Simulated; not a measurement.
# Lattice dynamics of AgI (Fm-3m)

Aim: the vibrations of AgI (Fm-3m), their spectra, and whether the structure is stable.

Method: DFT LDA, scalar-relativistic, plane waves, PAW; PAW set soft_1.

## Step 1: The starting structure

The structure is cubic, space group Fm-3m (No. 225). The conventional cell has a = 6.169 Å, b = 6.169 Å, c = 6.169 Å, α = 90.00°, β = 90.00°, γ = 90.00°. Nearest to Ag lie 6 I at 3.08 Å. Nearest to I lie 6 Ag at 3.08 Å. Farther neighbours and most contacts between anions are not listed.

Coordinates:

```cif
data_structure
_symmetry_space_group_name_H-M 'P 1'
_symmetry_Int_Tables_number 1
_cell_length_a 4.3621
_cell_length_b 4.3621
_cell_length_c 4.3621
_cell_angle_alpha 60.000
_cell_angle_beta 60.000
_cell_angle_gamma 60.000
_cell_volume 58.69
loop_
_atom_site_label
_atom_site_type_symbol
_atom_site_fract_x
_atom_site_fract_y
_atom_site_fract_z
_atom_site_occupancy
Ag1 Ag 0.00000 0.00000 0.00000 1
I2 I 0.50000 0.50000 0.50000 1
```

## Step 2: Relaxation, smearing width 0.02 eV

Harmonic phonons are second derivatives at a point where the forces vanish, and they are wanted at zero stress, so atoms and cell are relaxed first.

Input file input.yaml:

```yaml
crystal:
  lattice:
    - [0.0, 3.0845, 3.0845]
    - [3.0845, 0.0, 3.0845]
    - [3.0845, 3.0845, 0.0]
  atoms:
    - { symbol: Ag, position: [0.0, 0.0, 0.0] }
    - { symbol: I, position: [0.5, 0.5, 0.5] }
kpoints:
  mp_grid: { grid: [10, 10, 10] }
hamiltonian:
  xc: lda
  pseudopotentials: { kind: paw, paw: { folder: soft_1 }, xc_functional: pbe }
scf:
  occupations: { method: gaussian, width: 0.02 }
output:
  forces: true
  stress: true
  eigenvalues: true
relax:
  adjacent_minimum: "off"
  f_tol: 0.005
  max_steps: 80
  cell: { stress_tol: 0.05 }
```

Command:

```bash
dft run input.yaml --threads 4 --pin off --max-ram 10240MiB --backend cpu --events-out ev --progress --plain --runs-dir out
```

Numbers of over 12 decimals in the logs are rounded to 6 here.

The log of the run:

```text
Engine: dft, aarch64-unknown-linux-gnu
Pseudopotentials: kind: paw
Pseudopotential: Ag, paw, valence charge 19, recommended cutoff 420 eV (normal), soft_1/Ag.paw
Pseudopotential: I, paw, valence charge 17, recommended cutoff 420 eV (normal), soft_1/I.paw
Functional definition: SPW92
  exchange = slater_x
  correlation = pw_c
Crystal: 2 atoms, lattice volume = 58.693 Å³
Basis set: ecut = 420 eV, 1139 PW (Γ)
Bands: 22, of which v1, the nominal top of the filled ones, is band 18 counted from 1 (17 counted from 0)
Symmetry: 48 space group operations
Space group: Fm-3m (ITA 225), of the structure as read, at distance tolerance 3.9e-5 Å
k-points: 47 of 1000
Non-local potential: Ag, projectors of the file, l = 0: 3, l = 1: 2, l = 2: 2, l = 3: 1
Non-local potential: I, projectors of the file, l = 0: 2, l = 1: 2, l = 2: 2, l = 3: 1
PAW form: soft (Blöchl's): semilocal exchange-correlation on the pseudo side does not see the compensation charge
PAW frozen core: Ag, regenerated for the run's functional, and the local potential with it (the file was generated under x = pbe(κ = 0.804, μ = 0.219515), c = pbe(β = 0.066725))
PAW frozen core: I, regenerated for the run's functional, and the local potential with it (the file was generated under x = pbe(κ = 0.804, μ = 0.219515), c = pbe(β = 0.066725))
PAW one-centre angular grid: Ag, 590 points (default); XC on 64 Gauss nodes
PAW one-centre angular grid: I, 590 points (default); XC on 64 Gauss nodes
Initial density: superposition of atomic densities (chi_scale 0.1, normalization cell, long waves kept (reshape's long-wave potential 0.00 eV rms))
Initial wavefunctions: pseudopotential atomic-orbital guess
Functional: x = slater, c = lda
SCF iter   1: F=—  HF=-14814.973305 eV  |F-HF|=—  |Δ(HF+E_count)|=         —  Δρ=4.83e-2  dr2=2.24e0  ethr=3.10e-3  ⟨swp⟩=6.1  Hψ=5055  notcnv=0
preconditioner: auto → none  [insulator: Δε(μ)=0.319 eV  Ē_g=10.008 eV  σ=0.020 eV  W_gap=0.87  n_scr=14 (ndim 8)  ℏωp=20.6 eV  f_vac=0.042  D(μ)=0.77/eV (n_scr^D=0)  ε∞_Penn≈5.2]
SCF iter   2: F=—  HF=-14814.389683 eV  |F-HF|=—  |Δ(HF+E_count)|=   5.84e-1  Δρ=3.13e-2  dr2=6.29e-1  ethr=3.10e-3  ⟨swp⟩=4.1  Hψ=2683  notcnv=0
SCF iter   3: F=—  HF=-14814.219550 eV  |F-HF|=—  |Δ(HF+E_count)|=   1.70e-1  Δρ=3.53e-3  dr2=4.37e-3  ethr=1.75e-3  ⟨swp⟩=3.0  Hψ=2081  notcnv=0
SCF iter   4: F=—  HF=-14814.224147 eV  |F-HF|=—  |Δ(HF+E_count)|=   4.60e-3  Δρ=1.94e-3  dr2=1.24e-3  ethr=1.21e-5  ⟨swp⟩=2.3  Hψ=1772  notcnv=0
SCF iter   5: F=—  HF=-14814.226168 eV  |F-HF|=—  |Δ(HF+E_count)|=   2.02e-3  Δρ=2.02e-4  dr2=2.42e-5  ethr=3.44e-6  ⟨swp⟩=2.0  Hψ=2042  notcnv=0
SCF iter   6: F=—  HF=-14814.226190 eV  |F-HF|=—  |Δ(HF+E_count)|=   2.25e-5  Δρ=2.28e-5  dr2=2.11e-7  ethr=6.72e-8  ⟨swp⟩=2.0  Hψ=1434  notcnv=0
SCF iter   7: F=-14814.226190 eV  HF=-14814.226190 eV  |F-HF|=1.09e-8  |Δ(HF+E_count)|=   1.75e-7  Δρ=4.95e-6  dr2=1.31e-8  ethr=2.78e-10  ⟨swp⟩=6.7  Hψ=4604  notcnv=0
SCF 1 converged in 7 iterations: F = -14814.226190 eV  dr2 = 1.31e-8
  greatest PAW one-centre occupation: 1.001 electrons in one spin orbital (limit 2), on the Ag atom at site 0 (counted from 0), in its partial waves of l = 0
relax step   1: F+E_penalty+E_count = -14814.22619007 eV  Δ(F+E_penalty+E_count) = +0.000e0 eV  max|allowed force component| = 4.470e-30 eV/Å  Δτ_max = 0.0000 Å  P = -5.216 GPa  Ω = 58.693 Å³  (7 SCF iters, dr2 threshold 1.00e-7 eV, accepted)
Crystal: 2 atoms, lattice volume = 50.383 Å³
Basis set: ecut = 420 eV, 941 PW (Γ)
Initial density: handed on by an earlier stage of this run
Initial wavefunctions: those handed on with the density
iter 1 solved again at ethr=2.34e-5 eV; its pass at ethr=3.10e-3 eV (dr2=8.44e-3 eV) is discarded
SCF iter   1: F=—  HF=-14814.365583 eV  |F-HF|=—  |Δ(HF+E_count)|=         —  Δρ=3.50e-3  dr2=8.65e-3  ethr=2.34e-5  ⟨swp⟩=2.3  Hψ=6943  notcnv=0
preconditioner: auto → none  [insulator: Δε(μ)=0.053 eV  Ē_g=10.125 eV  σ=0.020 eV  W_gap=0.93  n_scr=14 (ndim 8)  ℏωp=22.2 eV  f_vac=0.018  D(μ)=0.10/eV (n_scr^D=0)  ε∞_Penn≈5.8]
SCF iter   2: F=—  HF=-14814.362899 eV  |F-HF|=—  |Δ(HF+E_count)|=   2.68e-3  Δρ=1.44e-3  dr2=7.22e-4  ethr=2.34e-5  ⟨swp⟩=3.0  Hψ=1815  notcnv=0
SCF iter   3: F=—  HF=-14814.362888 eV  |F-HF|=—  |Δ(HF+E_count)|=   1.08e-5  Δρ=6.27e-4  dr2=1.69e-4  ethr=2.00e-6  ⟨swp⟩=3.0  Hψ=1893  notcnv=0
SCF iter   4: F=—  HF=-14814.362891 eV  |F-HF|=—  |Δ(HF+E_count)|=   3.31e-6  Δρ=3.40e-4  dr2=4.86e-5  ethr=4.68e-7  ⟨swp⟩=2.0  Hψ=1829  notcnv=0
SCF iter   5: F=—  HF=-14814.362886 eV  |F-HF|=—  |Δ(HF+E_count)|=   5.27e-6  Δρ=2.57e-5  dr2=2.40e-7  ethr=1.35e-7  ⟨swp⟩=2.0  Hψ=1361  notcnv=0
SCF iter   6: F=-14814.362886 eV  HF=-14814.362886 eV  |F-HF|=2.41e-9  |Δ(HF+E_count)|=   4.16e-9  Δρ=4.70e-6  dr2=4.50e-9  ethr=5.56e-10  ⟨swp⟩=6.9  Hψ=4512  notcnv=0
SCF 2 converged in 6 iterations: F = -14814.362886 eV  dr2 = 4.50e-9
  greatest PAW one-centre occupation: 1.000 electrons in one spin orbital (limit 2), on the Ag atom at site 0 (counted from 0), in its partial waves of l = 0
relax step   2: F+E_penalty+E_count = -14814.36288590 eV  Δ(F+E_penalty+E_count) = -1.367e-1 eV  max|allowed force component| = 1.578e-30 eV/Å  Δτ_max = 0.0000 Å  P = +1.109 GPa  Ω = 50.383 Å³  energy of the carried Pulay correction = +1.881e-3 eV  (6 SCF iters, dr2 threshold 2.00e-7 eV, accepted)
Crystal: 2 atoms, lattice volume = 51.665 Å³
Basis set: ecut = 420 eV, 965 PW (Γ)
iter 1 solved again at ethr=4.07e-7 eV; its pass at ethr=3.10e-3 eV (dr2=1.47e-4 eV) is discarded
SCF iter   1: F=—  HF=-14814.365533 eV  |F-HF|=—  |Δ(HF+E_count)|=         —  Δρ=5.92e-4  dr2=1.94e-4  ethr=4.07e-7  ⟨swp⟩=2.8  Hψ=7001  notcnv=0
preconditioner: auto → none  [insulator: Δε(μ)=0.186 eV  Ē_g=9.987 eV  σ=0.020 eV  W_gap=1.00  n_scr=14 (ndim 8)  ℏωp=21.9 eV  f_vac=0.028  D(μ)=0.00/eV (n_scr^D=0)  ε∞_Penn≈5.8]
SCF iter   2: F=—  HF=-14814.365483 eV  |F-HF|=—  |Δ(HF+E_count)|=   4.99e-5  Δρ=2.17e-4  dr2=1.54e-5  ethr=4.07e-7  ⟨swp⟩=2.0  Hψ=1457  notcnv=0
SCF iter   3: F=—  HF=-14814.365485 eV  |F-HF|=—  |Δ(HF+E_count)|=   2.15e-6  Δρ=8.03e-5  dr2=2.14e-6  ethr=4.28e-8  ⟨swp⟩=1.8  Hψ=1357  notcnv=0
SCF iter   4: F=—  HF=-14814.365486 eV  |F-HF|=—  |Δ(HF+E_count)|=   8.14e-7  Δρ=2.50e-5  dr2=3.52e-7  ethr=5.96e-9  ⟨swp⟩=2.0  Hψ=1461  notcnv=0
SCF iter   5: F=-14814.365486 eV  HF=-14814.365486 eV  |F-HF|=3.26e-8  |Δ(HF+E_count)|=   8.62e-8  Δρ=9.12e-6  dr2=3.53e-8  ethr=5.56e-10  ⟨swp⟩=6.9  Hψ=4506  notcnv=0
SCF 3 converged in 5 iterations: F = -14814.365486 eV  dr2 = 3.53e-8
relax step   3: F+E_penalty+E_count = -14814.36548586 eV  Δ(F+E_penalty+E_count) = -2.600e-3 eV  max|allowed force component| = 1.906e-30 eV/Å  Δτ_max = 0.0000 Å  P = -0.344 GPa  Ω = 51.665 Å³  energy of the carried Pulay correction = +1.572e-3 eV  (5 SCF iters, dr2 threshold 2.00e-7 eV, accepted)
[...]
relax step   4: F+E_penalty+E_count = -14814.36590588 eV  Δ(F+E_penalty+E_count) = -4.200e-4 eV  max|allowed force component| = 1.348e-30 eV/Å  Δτ_max = 0.0000 Å  P = -0.014 GPa  Ω = 51.356 Å³  energy of the carried Pulay correction = +1.646e-3 eV  (3 SCF iters, dr2 threshold 2.00e-7 eV, accepted)
Initial wavefunctions: pseudopotential atomic-orbital guess (no wavefunctions were taken with the density)
iter 1 solved again at ethr=2.03e-7 eV; its pass at ethr=3.10e-3 eV (dr2=7.29e-5 eV) is discarded
SCF iter   1: F=—  HF=-14814.364283 eV  |F-HF|=—  |Δ(HF+E_count)|=         —  Δρ=2.08e-4  dr2=3.46e-6  ethr=2.03e-7  ⟨swp⟩=3.6  Hψ=8099  notcnv=0
preconditioner: auto → none  [insulator: Δε(μ)=0.161 eV  Ē_g=10.018 eV  σ=0.020 eV  W_gap=1.00  n_scr=14 (ndim 8)  ℏωp=22.0 eV  f_vac=0.026  D(μ)=0.00/eV (n_scr^D=0)  ε∞_Penn≈5.8]
SCF iter   2: F=—  HF=-14814.364279 eV  |F-HF|=—  |Δ(HF+E_count)|=   3.91e-6  Δρ=1.00e-4  dr2=1.34e-6  ethr=9.62e-9  ⟨swp⟩=2.0  Hψ=1883  notcnv=0
SCF iter   3: F=—  HF=-14814.364279 eV  |F-HF|=—  |Δ(HF+E_count)|=   2.75e-7  Δρ=4.49e-5  dr2=3.21e-7  ethr=3.73e-9  ⟨swp⟩=2.0  Hψ=1415  notcnv=0
SCF iter   4: F=—  HF=-14814.364279 eV  |F-HF|=—  |Δ(HF+E_count)|=   1.37e-8  Δρ=6.51e-6  dr2=1.27e-8  ethr=8.92e-10  ⟨swp⟩=2.0  Hψ=1833  notcnv=0
SCF iter   5: F=—  HF=-14814.364279 eV  |F-HF|=—  |Δ(HF+E_count)|=   1.10e-9  Δρ=1.44e-6  dr2=2.59e-10  ethr=3.52e-11  ⟨swp⟩=2.0  Hψ=1362  notcnv=0
SCF iter   6: F=-14814.364279 eV  HF=-14814.364279 eV  |F-HF|=1.82e-12  |Δ(HF+E_count)|=  6.91e-11  Δρ=9.21e-8  dr2=1.76e-12  ethr=1.00e-12  ⟨swp⟩=5.1  Hψ=5848  notcnv=0
SCF 5 converged in 6 iterations: F = -14814.364279 eV  dr2 = 1.76e-12
relax step   5: F+E_penalty+E_count = -14814.36427932 eV  Δ(F+E_penalty+E_count) = +1.627e-3 eV  max|allowed force component| = 1.972e-30 eV/Å  Δτ_max = 0.0000 Å  P = -0.019 GPa  Ω = 51.356 Å³  stress off target by 1.95e-2 GPa  SCF on the basis re-selected at this cell (its energy is not comparable with the rows above)  (6 SCF iters)
basis re-selected at this cell: Δ(F+E_penalty+E_count) = +1.627e-3 eV, ΔP = -0.006 GPa vs the last step (what re-selecting the basis moved, of the pressure what is left beyond the Pulay correction that the steps carried, after the strain that the cell walked since its last selection, with what the two solves' SCF thresholds leave and, on support functions, any second-order correction that the steps lacked; it is no m [...]
SCF converged after 6 iterations
Free energy (F): -14814.364279 eV
Harris-Foulkes:  -14814.364279 eV  (|F-HF|=1.82e-12)
Internal energy: -14814.364279 eV  (E = F + TS)
E sigma→0 (E₀):  -14814.364279 eV
Fermi energy:    11.048033 eV
--- Per-component energies (eV) ---
  E_band       = -645.259214
  E_kinetic    = 629.950430
  E_local      = -4499.532972  (includes V_loc(G=0)·N_el)
  E_nonlocal   = 161.512414
  E_hartree    = 2105.255153
  E_xc         = -265.207316
  E_vxc        = -311.900449  (∫ρ·V_xc dr)
  E_paw        = -8452.387918  (= ΣΔE_a)
  E_vpaw       = -835.796756  (= ΣTr[D̂ρ^β])
  E_aug_tail   = -0.002134  (compensation charges beyond the density's cutoff)
  E_ewald      = -4495.457934
  E_core_change = 1.505998  (= ΣΔE_core)
  E_smearing   = -0.000000  (= −TS)
  E_closure    = -0.000000  (closes the sum)
  Σ components = -14814.364279   (vs F -14814.364279, Δ=0.00e0)
--- Forces (eV/Å), atoms counted from 1 ---
  atom   1  Ag    -0.00000000    -0.00000000     0.00000000
  atom   2  I      0.00000000    -0.00000000     0.00000000
  max |Σ_I F_I| component: 3.75e-30 eV/Å
--- Stress (GPa, compression-positive) ---
       -0.019491       0.000000      -0.000000
        0.000000      -0.019491      -0.000000
       -0.000000       0.000000      -0.019491
  P = ⅓ Tr σ = -0.0195 GPa (-0.195 kbar)
--- Band table (eV; the first three rows and the last of 47) ---
  k-point 0: bands = [... 14 lower, 7.2227, 9.3106, 9.3106, 9.3106, 11.8530, 19.0851, 19.0851, 19.0851]
  k-point 1: bands = [... 14 lower, 7.2442, 8.7309, 9.5092, 9.5092, 12.5457, 18.0777, 18.8669, 18.8669]
  k-point 2: bands = [... 14 lower, 7.3127, 8.0579, 9.9548, 9.9548, 13.6313, 17.1544, 17.9051, 17.9051]
  k-point 46: bands = [... 14 lower, 7.7544, 7.8412, 7.9802, 8.5161, 13.6094, 17.2718, 17.2775, 18.5135]
--- Relaxed structure (4 steps of the walk, 4 accepted, 1 SCFs on fresh bases) ---
  F+E_penalty+E_count = -14814.36427932 eV   max|allowed force component| = 1.972e-30 eV/Å   (the final SCF, on the basis selected at the relaxed cell)
  cell:  # Å, volume = 51.3556 Å³
    - [0, 2.950207, 2.950207]
    - [2.950207, 0, 2.950207]
    - [2.950207, 2.950207, 0]
  atoms:
    - { symbol: Ag, position: [0, 0, 0] }
    - { symbol: I, position: [0.5, 0.5, 0.5] }
```

Elapsed: 4.2 s, on 4 threads of Arm Neoverse V1, shared host; peak memory 0.38 GiB.

Step by step:

```csv
step,energy less that of the first step (eV),largest force component (eV/Å),pressure (GPa),volume (Å³)
1,0.0000,0.0000,-5.22,58.69
2,-0.1367,0.0000,1.11,50.38
3,-0.1393,0.0000,-0.34,51.66
4,-0.1397,0.0000,-0.01,51.36
5*,-0.1381,0.0000,-0.02,51.36
```

Relaxation steps marked * repeat the geometry before them on a plane-wave basis chosen anew for their cell, so energy and pressure can jump there.

Forces are held to the 48 operations that the run works with; a distortion that breaks them can't arise in this run.

```csv
"conventional cell, symmetrised",before,after,change
a (Å),6.169,5.900,-4.4 %
b (Å),6.169,5.900,-4.4 %
c (Å),6.169,5.900,-4.4 %
volume (Å³/atom),29.35,25.68,-12.5 %
```

The relaxed structure:

```
Ag I
1.0
     0.00000    2.95021    2.95021
     2.95021    0.00000    2.95021
     2.95021    2.95021    0.00000
Ag I
1 1
Direct
  0.00000 0.00000 0.00000
  0.50000 0.50000 0.50000
```

This step gave:

| Property | Result |
| --- | --- |
| pressure | -0.01949 GPa |
| gap on the k-mesh | 0.1604 eV |
| volume per atom | 25.68 Å³ |
| direct gap on mesh | 2.542 eV |

In this step the volume went from 29.35 to 25.68 Å³/atom.

## Step 3: Bringing the structure to rest, smearing width 0.01 eV

The relaxation is repeated from its end, on the mesh and smearing that suit the cell and gap now reached.

input.yaml, the sections that differ from step 2:

```yaml
crystal:
  lattice:
    - [0.0, 2.950207458, 2.950207458]
    - [2.950207458, 0.0, 2.950207458]
    - [2.950207458, 2.950207458, 0.0]
  atoms:
    - { symbol: Ag, position: [0.0, 0.0, 0.0] }
    - { symbol: I, position: [0.5, 0.5, 0.5] }
scf:
  occupations: { method: gaussian, width: 0.01 }
output:
  forces: true
  stress: true
  eigenvalues: true
  write_density: true
  write_potential: true
  elf: true
  volumetric_format: npy
# kpoints, hamiltonian, relax: as in step 2
```

The log of the run:

```text
[...]
Crystal: 2 atoms, lattice volume = 51.356 Å³
Basis set: ecut = 420 eV, 965 PW (Γ)
Bands: 22, of which v1, the nominal top of the filled ones, is band 18 counted from 1 (17 counted from 0)
Symmetry: 48 space group operations
[...]
k-points: 47 of 1000
[...]
k-point 46: bands = [... 14 lower, 7.7544, 7.8412, 7.9802, 8.5161, 13.6094, 17.2718, 17.2775, 18.5135]
--- Relaxed structure (1 steps of the walk, 1 accepted, 1 SCFs on fresh bases) ---
[...]
cell:  # Å, volume = 51.3556 Å³
    - [0.0, 2.950207458, 2.950207458]
    - [2.950207458, 0.0, 2.950207458]
    - [2.950207458, 2.950207458, 0.0]
  atoms:
    - { symbol: Ag, position: [0.0, 0.0, 0.0] }
    - { symbol: I, position: [0.5, 0.5, 0.5] }
[key lines of the parts left out:]
SCF converged after 5 iterations
Free energy (F): -14814.364279 eV
Fermi energy:    11.047150 eV
P = ⅓ Tr σ = -0.0195 GPa (-0.195 kbar)
```

The job ended after 1.9 s (4 threads; peak memory 0.36 GiB).

Little changed from the start: no atom moved by 0.005 Å and no cell edge by 0.1 %.

In this step the volume went from 25.68 to 25.68 Å³/atom.

## Step 4: Tight relaxation

Phonons need a cell at rest on their own settings, so the relaxation is repeated with tight tolerances on forces and stress on the k mesh and occupations of the first response run.

input.yaml, the sections that differ from step 3:

```yaml
kpoints:
  mp_grid: { grid: [12, 12, 12] }
output:
  forces: true
  stress: true
  eigenvalues: true
relax:
  adjacent_minimum: "off"
  f_tol: 0.001
  max_steps: 60
  cell: { stress_tol: 0.01 }
# crystal, hamiltonian, scf: as in step 3
```

The log of the run:

```text
[...]
Crystal: 2 atoms, lattice volume = 51.356 Å³
Basis set: ecut = 420 eV, 965 PW (Γ)
Bands: 22, of which v1, the nominal top of the filled ones, is band 18 counted from 1 (17 counted from 0)
Symmetry: 48 space group operations
[...]
k-points: 72 of 1728
[...]
k-point 71: bands = [... 14 lower, 7.7603, 7.9265, 7.9265, 8.5357, 14.0941, 16.7269, 17.8527, 17.8527]
--- Relaxed structure (3 steps of the walk, 3 accepted, 1 SCFs on fresh bases) ---
[...]
cell:  # Å, volume = 51.3361 Å³
    - [0, 2.949835, 2.949835]
    - [2.949835, 0, 2.949835]
    - [2.949835, 2.949835, 0]
  atoms:
    - { symbol: Ag, position: [0, 0, 0] }
    - { symbol: I, position: [0.500000, 0.500000, 0.500000] }
[key lines of the parts left out:]
SCF converged after 6 iterations
Free energy (F): -14814.364352 eV
Fermi energy:    11.054027 eV
P = ⅓ Tr σ = 0.0000 GPa (0.000 kbar)
```

Elapsed: 4.3 s, on 4 threads; peak memory 0.39 GiB.

Little changed from the start: no atom moved by 0.005 Å and no cell edge by 0.1 %.

Numbers from this step:

| Item | Value |
| --- | --- |
| pressure | 1.19e-5 GPa |
| gap on the k-mesh | 0.1593 eV |
| volume per atom | 25.67 Å³ |
| direct gap on mesh | 2.544 eV |

The forces vanish by symmetry and the pressure is 0.000 GPa, within the tolerances set. The cell now holds 25.67 Å³/atom.

(Continued in part 2 of 3.)

[Logs are printed without paths, hosts, clocks, repeated set-up lines and the standing remarks that a program may print on its own settings, such as how far it seeks lower states.]

[Hosts, paths, dates, database ids (printed as entryN), source tags and the programs' standing remarks are cut or masked in the printed files.]
